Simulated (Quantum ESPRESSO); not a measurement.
# Angle-resolved view of monolayer TiSeS, part 8 of 8

Aim: the bands that angle-resolved photoemission would see on monolayer TiSeS, and the vacuum level.

Quantum ESPRESSO 7.5; DFT, PBEsol, plane waves, ultrasoft GBRV pseudopotentials, scalar-relativistic.

So far. Step 2 (The crystal that the slab is cut from): The run ends at a pressure of -2.86 GPa, with forces up to 0.17 eV/Å. Step 6 (Projected DOS and spectra): At the Fermi level the DOS is 0.89 states/eV a cell, and on the broadened curves Ti 3d holds 67 % of the total there.

## (10) Projected DOS and spectra

projwfc.x splits the states by atom and shell, which the spectra need, since each shell has its own cross section.

Contents of projwfc.in:

```
&projwfc
  prefix = 'pes'
  outdir = './tmp'
  filpdos = 'pes'
  ngauss = 0
  degauss = 0.01102
  DeltaE = 0.05
  Emin = -30.84
  Emax = 11.16
/
```

Launch:

```sh
> OMP_NUM_THREADS=1 mpirun -n 4 projwfc.x -in projwfc.in > projwfc.out
```

Log:

```text
[banner, memory and clock lines left out]
Program PROJWFC v.7.5 starts

          URL

     ./tmp/pes.save/

     IMPORTANT: XC functional enforced from input :
     Exchange-correlation= PBESOL
                           (   1   4  10   8   0   0   0)
     Any further DFT definition will be discarded
     Please, verify this is what you really want

     Check: negative core charge=   -0.000001

     negative rho (up, down):  3.521E-03 0.000E+00

     Gaussian broadening (read from input): ngauss,degauss=   0    0.011020

     Calling projwave ....
     one sub-group per band group will be used

     linear algebra parallelized on   4 procs

  Problem Sizes
  natomwfc =           18
  nx       =            9
  nbnd     =           20
  nkstot   =           19
  npwx     =         1299
  nkb      =           54

     Atomic states used for projection
     (read from pseudopotential files):

     state #   1: atom   1 (Se ), wfc  1 (l=0 m= 1)
     state #   2: atom   1 (Se ), wfc  2 (l=1 m= 1)
     state #   3: atom   1 (Se ), wfc  2 (l=1 m= 2)
     state #   4: atom   1 (Se ), wfc  2 (l=1 m= 3)
     state #   5: atom   2 (Ti ), wfc  1 (l=0 m= 1)
     state #   6: atom   2 (Ti ), wfc  2 (l=1 m= 1)
     state #   7: atom   2 (Ti ), wfc  2 (l=1 m= 2)
     state #   8: atom   2 (Ti ), wfc  2 (l=1 m= 3)
     state #   9: atom   2 (Ti ), wfc  3 (l=0 m= 1)
     state #  10: atom   2 (Ti ), wfc  4 (l=2 m= 1)
     state #  11: atom   2 (Ti ), wfc  4 (l=2 m= 2)
     state #  12: atom   2 (Ti ), wfc  4 (l=2 m= 3)
     state #  13: atom   2 (Ti ), wfc  4 (l=2 m= 4)
     state #  14: atom   2 (Ti ), wfc  4 (l=2 m= 5)
     state #  15: atom   3 (S  ), wfc  1 (l=0 m= 1)
     state #  16: atom   3 (S  ), wfc  2 (l=1 m= 1)
     state #  17: atom   3 (S  ), wfc  2 (l=1 m= 2)
     state #  18: atom   3 (S  ), wfc  2 (l=1 m= 3)

 k =   0.0000000000  0.0000000000  0.0000000000
==== e(   1) =   -58.00779 eV ====
     psi = 0.976*[#   5]+0.009*[#   2]+0.008*[#  16]+0.003*[#   9]+0.003*[#  15]
          +0.001*[#   1]
    |psi|^2 = 1.000
==== e(   2) =   -34.36588 eV ====
     psi = 0.987*[#   6]+0.005*[#  15]+0.004*[#   1]+0.002*[#   2]+0.001*[#  16]

    |psi|^2 = 0.999
==== e(   3) =   -34.31940 eV ====
     psi = 0.498*[#   7]+0.498*[#   8]
    |psi|^2 = 0.999
==== e(   4) =   -34.31940 eV ====
     psi = 0.498*[#   7]+0.498*[#   8]
    |psi|^2 = 0.999
==== e(   5) =   -14.77973 eV ====
     psi = 0.424*[#   1]+0.322*[#   9]+0.237*[#  15]+0.009*[#   5]+0.005*[#  16]
          +0.004*[#   2]
    |psi|^2 = 1.000
==== e(   6) =   -13.67055 eV ====
     psi = 0.556*[#  15]+0.418*[#   1]+0.010*[#   9]+0.009*[#   6]+0.002*[#   2]

    |psi|^2 = 0.997
==== e(   7) =    -5.73832 eV ====
     psi = 0.396*[#  16]+0.298*[#   2]+0.144*[#  10]+0.058*[#   9]+0.046*[#  15]
          +0.032*[#   1]+0.012*[#   5]
    |psi|^2 = 0.986
==== e(   8) =    -3.37796 eV ====
     psi = 0.203*[#  17]+0.203*[#  18]+0.175*[#  13]+0.175*[#  14]+0.062*[#  11]
          +0.062*[#  12]+0.051*[#   3]+0.051*[#   4]
    |psi|^2 = 0.983
==== e(   9) =    -3.37796 eV ====
     psi = 0.203*[#  17]+0.203*[#  18]+0.175*[#  13]+0.175*[#  14]+0.062*[#  11]
          +0.062*[#  12]+0.051*[#   3]+0.051*[#   4]
    |psi|^2 = 0.983
==== e(  10) =    -2.59962 eV ====
     psi = 0.582*[#   2]+0.387*[#  16]+0.018*[#  10]+0.004*[#   6]+0.003*[#  15]
          +0.002*[#   9]
    |psi|^2 = 0.997
==== e(  11) =    -0.27848 eV ====
     psi = 0.323*[#  11]+0.323*[#  12]+0.150*[#  13]+0.150*[#  14]+0.004*[#   3]
          +0.004*[#   4]
    |psi|^2 = 0.956
==== e(  12) =    -0.27848 eV ====
     psi = 0.323*[#  11]+0.323*[#  12]+0.150*[#  13]+0.150*[#  14]+0.004*[#   3]
          +0.004*[#   4]
    |psi|^2 = 0.956
==== e(  13) =    -0.18365 eV ====
     psi = 0.299*[#   3]+0.299*[#   4]+0.177*[#  17]+0.177*[#  18]+0.017*[#  13]
          +0.017*[#  14]+0.002*[#  11]+0.002*[#  12]+0.001*[#   7]+0.001*[#   8]

    |psi|^2 = 0.991
==== e(  14) =    -0.18365 eV ====
     psi = 0.299*[#   3]+0.299*[#   4]+0.177*[#  17]+0.177*[#  18]+0.017*[#  13]
          +0.017*[#  14]+0.002*[#  11]+0.002*[#  12]+0.001*[#   7]+0.001*[#   8]

    |psi|^2 = 0.991
==== e(  15) =     0.14304 eV ====
     psi = 0.764*[#  10]+0.146*[#  16]+0.023*[#   2]+0.006*[#   1]+0.002*[#   5]
          +0.001*[#   9]+0.002*[#  15]
    |psi|^2 = 0.943
==== e(  16) =     3.02149 eV ====
     psi = 0.142*[#   3]+0.142*[#   4]+0.139*[#  13]+0.139*[#  14]+0.117*[#  17]
          +0.117*[#  18]+0.092*[#  11]+0.092*[#  12]
    |psi|^2 = 0.980
[...]
psi = 0.142*[#   3]+0.142*[#   4]+0.139*[#  13]+0.139*[#  14]+0.117*[#  17]
          +0.117*[#  18]+0.092*[#  11]+0.092*[#  12]
[...]
psi = 0.051*[#   9]+0.013*[#  15]+0.011*[#   1]+0.009*[#  10]+0.008*[#   2]
          +0.003*[#  16]
[...]
psi = 0.002*[#   9]
[...]
+0.010*[#  16]
[...]
k =   0.0000000003  0.0962250429  0.0000000000
[...]
+0.001*[#   1]
[...]
psi = 0.497*[#   7]+0.497*[#   8]+0.001*[#   6]
[...]
psi = 0.498*[#   7]+0.498*[#   8]
[...]
+0.004*[#   2]+0.002*[#   3]+0.002*[#   4]
[...]
+0.002*[#  12]+0.002*[#   3]+0.002*[#   4]+0.001*[#   2]+0.001*[#  17]
          +0.001*[#  18]
[...]
+0.032*[#   1]+0.011*[#   5]
[...]
+0.072*[#  16]+0.050*[#  11]+0.050*[#  12]+0.045*[#   3]+0.045*[#   4]
          +0.002*[#   9]+0.002*[#  15]+0.002*[#  10]
[...]
+0.068*[#  12]+0.050*[#   3]+0.050*[#   4]
[...]
+0.023*[#  14]+0.014*[#  10]+0.007*[#   3]+0.007*[#   4]+0.004*[#   6]
          +0.002*[#  11]+0.002*[#  12]
[...]
+0.093*[#  18]+0.056*[#  10]+0.043*[#  13]+0.043*[#  14]+0.012*[#   1]
          +0.008*[#   9]+0.008*[#  15]+0.003*[#   2]+0.001*[#  16]
[...]
+0.081*[#  18]+0.079*[#  13]+0.079*[#  14]
[...]
+0.045*[#  16]+0.027*[#   3]+0.027*[#   4]+0.022*[#  17]+0.022*[#  18]
          +0.007*[#   1]+0.006*[#   2]+0.004*[#   9]+0.004*[#  15]
[...]
+0.108*[#  14]+0.089*[#  17]+0.089*[#  18]
[...]
+0.044*[#  12]+0.035*[#  17]+0.035*[#  18]+0.030*[#  13]+0.030*[#  14]
          +0.018*[#   2]+0.001*[#   9]
[...]
+0.109*[#  18]+0.103*[#  11]+0.103*[#  12]+0.007*[#   1]+0.006*[#  15]
          +0.002*[#   2]+0.002*[#  16]
[...]
+0.116*[#  18]+0.104*[#  11]+0.104*[#  12]
[...]
+0.004*[#  17]+0.004*[#  18]
[...]
+0.009*[#   4]+0.006*[#  15]+0.005*[#   1]+0.004*[#   2]
[...]
+0.016*[#   1]+0.015*[#   3]+0.015*[#   4]+0.002*[#   9]
[...]
+0.001*[#  11]+0.001*[#  12]
[...]
+0.001*[#   3]+0.001*[#   4]
[...]
k =   0.0000000011  0.3849001717  0.0000000000
[...]
psi = 0.497*[#   7]+0.497*[#   8]+0.002*[#  17]+0.002*[#  18]
[...]
+0.001*[#  15]+0.001*[#   1]
[...]
+0.002*[#  14]
[...]
+0.001*[#   6]
[...]
+0.002*[#   7]+0.002*[#   8]
[...]
+0.002*[#   1]
[...]
+0.007*[#  15]+0.004*[#   1]+0.003*[#   3]+0.003*[#   4]
[...]
k =   0.0000000014  0.4811252146  0.0000000000
[...]
+0.001*[#   4]
[...]
+0.001*[#   5]
[...]
+0.003*[#   9]+0.002*[#   3]+0.002*[#   4]+0.002*[#   6]
[...]
+0.007*[#  15]+0.005*[#   1]+0.001*[#   3]+0.001*[#   4]
[...]
+0.014*[#  18]+0.013*[#   3]+0.013*[#   4]+0.012*[#   1]
[...]
+0.002*[#   1]+0.002*[#   2]+0.002*[#  13]+0.002*[#  14]
[...]
+0.002*[#  11]+0.002*[#  12]+0.002*[#  13]+0.002*[#  14]
[...]
k =  -0.0000000017 -0.5773502575  0.0000000000
[...]
+0.014*[#  13]+0.014*[#  14]+0.003*[#  16]+0.001*[#   2]
[...]
+0.003*[#   8]+0.002*[#   6]+0.002*[#  13]+0.002*[#  14]
[...]
+0.006*[#   1]+0.004*[#   9]+0.001*[#   3]+0.001*[#   4]
[...]
psi = 0.468*[#  13]+0.468*[#  14]+0.026*[#  11]+0.026*[#  12]
[...]
k =   0.0833333338  0.1443375648  0.0000000000
[...]
psi = 0.498*[#   7]+0.498*[#   8]+0.001*[#  17]+0.001*[#  18]
[...]
psi = 0.004*[#  13]+0.004*[#  14]+0.001*[#   9]
[...]
k =   0.0833333340  0.2405626077  0.0000000000
[...]
k =   0.0833333343  0.3367876507  0.0000000000
[...]
psi = 0.007*[#   9]+0.005*[#  10]+0.002*[#  11]+0.002*[#  12]
[...]
k =   0.0833333346  0.4330126936  0.0000000000
[...]
k =   0.0833333349  0.5292377365  0.0000000000
[...]
k =   0.1666666675  0.2886751296  0.0000000000
[...]
k =   0.1666666678  0.3849001726  0.0000000000
[...]
psi = 0.009*[#  13]+0.009*[#  14]+0.008*[#   9]+0.002*[#   2]
[...]
k =   0.1666666681  0.4811252155  0.0000000000
[...]
k =   0.1666666684  0.5773502584  0.0000000000
[...]
+0.004*[#   1]+0.004*[#   5]+0.002*[#  13]+0.002*[#  14]
[...]
+0.002*[#   5]+0.002*[#  13]+0.002*[#  14]+0.001*[#  15]
[...]
k =   0.2500000013  0.4330126944  0.0000000000
[...]
+0.013*[#   2]+0.010*[#  15]+0.005*[#   9]+0.004*[#   1]
[...]
k =   0.2500000016  0.5292377374  0.0000000000
[...]
+0.003*[#   9]
[...]
+0.002*[#   6]+0.001*[#   1]
[...]
+0.002*[#   1]
[...]
+0.006*[#   6]+0.005*[#   1]+0.001*[#  16]
[...]
+0.005*[#  10]+0.005*[#   1]+0.004*[#  17]+0.004*[#  18]
[...]
+0.018*[#  16]+0.011*[#   9]
[...]
+0.036*[#   3]+0.036*[#   4]+0.031*[#   2]+0.022*[#  16]+0.012*[#  17]
          +0.012*[#  18]+0.006*[#   9]
[...]
+0.017*[#   3]+0.017*[#   4]+0.015*[#   2]+0.015*[#  16]+0.009*[#   9]
          +0.006*[#  17]+0.006*[#  18]
[...]
+0.044*[#  17]+0.044*[#  18]+0.032*[#   3]+0.032*[#   4]+0.019*[#   2]
          +0.016*[#  15]+0.005*[#  10]+0.004*[#   1]+0.003*[#   9]
[...]
+0.065*[#  16]+0.032*[#  17]+0.032*[#  18]+0.014*[#  15]+0.013*[#   1]
          +0.011*[#   3]+0.011*[#   4]+0.005*[#   9]+0.002*[#  10]
[...]
+0.010*[#  11]+0.010*[#  12]+0.010*[#  10]+0.006*[#  16]+0.005*[#   5]
          +0.005*[#   2]+0.003*[#  15]+0.002*[#   1]
[...]
+0.004*[#  17]+0.004*[#  18]+0.004*[#  13]+0.004*[#  14]+0.003*[#  16]
          +0.003*[#   3]+0.003*[#   4]
[...]
+0.002*[#  14]+0.001*[#  15]+0.001*[#  17]+0.001*[#  18]
[...]
k =   0.3333333350  0.5773502593  0.0000000000
[...]
+0.003*[#   4]
[...]
+0.002*[#   4]
[...]
+0.002*[#   1]
[...]
+0.008*[#  16]+0.003*[#   7]+0.003*[#   8]
[...]
+0.007*[#  14]+0.002*[#   7]+0.002*[#   8]
[...]
+0.011*[#  13]+0.011*[#  14]+0.004*[#   7]+0.004*[#   8]
[...]
+0.056*[#  10]+0.007*[#   5]
[...]
+0.020*[#  13]+0.020*[#  14]+0.003*[#   7]+0.003*[#   8]+0.001*[#  15]

[...]
+0.003*[#  10]
[...]
+0.037*[#   3]+0.037*[#   4]+0.034*[#  15]
[...]
psi = 0.689*[#   2]+0.076*[#  13]+0.076*[#  14]+0.050*[#  11]+0.050*[#  12]
          +0.033*[#   1]+0.005*[#  17]+0.005*[#  18]+0.001*[#   7]+0.001*[#   8]

[...]
==== e(  13) =     0.54888 eV ====
     psi = 0.897*[#  10]+0.030*[#   9]+0.012*[#   3]+0.012*[#   4]+0.004*[#  17]
          +0.004*[#  18]
    |psi|^2 = 0.960
==== e(  14) =     0.77367 eV ====
     psi = 0.340*[#  13]+0.340*[#  14]+0.088*[#   2]+0.067*[#  11]+0.067*[#  12]
          +0.035*[#  17]+0.035*[#  18]
    |psi|^2 = 0.975
==== e(  15) =     0.82383 eV ====
     psi = 0.223*[#  13]+0.223*[#  14]+0.173*[#  11]+0.173*[#  12]+0.065*[#   3]
          +0.065*[#   4]+0.040*[#  16]+0.001*[#  15]
    |psi|^2 = 0.963
==== e(  16) =     2.38972 eV ====
     psi = 0.173*[#  13]+0.173*[#  14]+0.171*[#  11]+0.171*[#  12]+0.150*[#  16]
          +0.033*[#   3]+0.033*[#   4]+0.030*[#  15]
    |psi|^2 = 0.935
==== e(  17) =     2.65201 eV ====
     psi = 0.264*[#  11]+0.264*[#  12]+0.158*[#   2]+0.065*[#  17]+0.065*[#  18]
          +0.043*[#  13]+0.043*[#  14]+0.018*[#   1]
    |psi|^2 = 0.921
==== e(  18) =     6.28954 eV ====
     psi = 0.328*[#   9]+0.031*[#   3]+0.031*[#   4]+0.029*[#  17]+0.029*[#  18]
          +0.020*[#  10]+0.006*[#   5]
    |psi|^2 = 0.473
==== e(  19) =     6.94381 eV ====
     psi = 0.020*[#   2]+0.017*[#  11]+0.017*[#  12]+0.004*[#  13]+0.004*[#  14]
          +0.001*[#   1]
    |psi|^2 = 0.064
==== e(  20) =     7.21896 eV ====
     psi = 0.032*[#  11]+0.032*[#  12]+0.017*[#  16]+0.003*[#  15]
    |psi|^2 = 0.085

Lowdin Charges:

     Atom #   1: total charge =   6.3850, s =  1.8948,
     Atom #   1: total charge =   6.3850, p =  4.4903, pz=  1.5913, px=  1.4495, py=  1.4495,
     Atom #   1: total charge =   6.3850, d =  0.0000, dz2=  0.0000, dxz=  0.0000, dyz=  0.0000, dx2-y2=  0.0000, dxy=  0.0000,
     Atom #   2: total charge =  10.9344, s =  2.5191,
     Atom #   2: total charge =  10.9344, p =  5.9937, pz=  1.9989, px=  1.9974, py=  1.9974,
     Atom #   2: total charge =  10.9344, d =  2.4215, dz2=  0.3143, dxz=  0.6079, dyz=  0.6079, dx2-y2=  0.4457, dxy=  0.4457,
     Atom #   3: total charge =   6.4635, s =  1.8492,
     Atom #   3: total charge =   6.4635, p =  4.6143, pz=  1.5712, px=  1.5215, py=  1.5215,
     Atom #   3: total charge =   6.4635, d =  0.0000, dz2=  0.0000, dxz=  0.0000, dyz=  0.0000, dx2-y2=  0.0000, dxy=  0.0000,
     Spilling Parameter:   0.0090
```

Wall time 1.6 s (4 MPI ranks of Intel Xeon Platinum 8488C (Sapphire Rapids), shared host); 5.6 s of CPU time.

The run finished; it serves as a test, and its numbers are not taken as the result.

## (11) Results

| Property | Result |
| --- | --- |
| work function | 5.39 eV (other face 5.49 eV) |

The Fermi level of monolayer TiSeS lies 5.39 eV (other face 5.49 eV) below the vacuum. At 21.2 eV the valence spectrum has its highest listed peaks within 10.8 eV at 1.5 eV (Se 4p), 2.2 eV (Se 4p), 2.8 eV (mixed, Se 4p leading) and 4.3 eV (Se 4p). At 1486.7 eV the valence spectrum has its highest listed peaks within 13 eV at 1.5 eV (Se 4p), 2.1 eV (Se 4p), 2.9 eV (Se 4p), 4.3 eV (Se 4p) and 12.3 eV (Se 4s). The shell named is the one with most of the intensity, cross sections included, not always the one with most states there. In the main run, from 1486.7 eV towards hard X-rays the Se 4s share grows by 28 points, as its cross section falls more slowly with photon energy than those of the shells it gains on. The run has no spin polarisation and ends without a clear gap; magnetic or distorted states weren't searched for. The structure comes from a computed Materials Project entry, not from a measurement. Small or evenly spaced maxima in the DOS and spectra can be ripples of the k-mesh.

[Logs are printed without paths, hosts, clocks, repeated set-up lines and the standing remarks that a program may print on its own settings, such as how far it seeks lower states.]

[Hosts, paths, dates, database ids (printed as entryN), source tags and the programs' standing remarks are cut or masked in the printed files.]

[Maps of the electrostatic potential energy from the unnamed code leave out the sawtooth potential of an applied field or a dipole correction, so their vacuum need not be flat; work functions include it.]
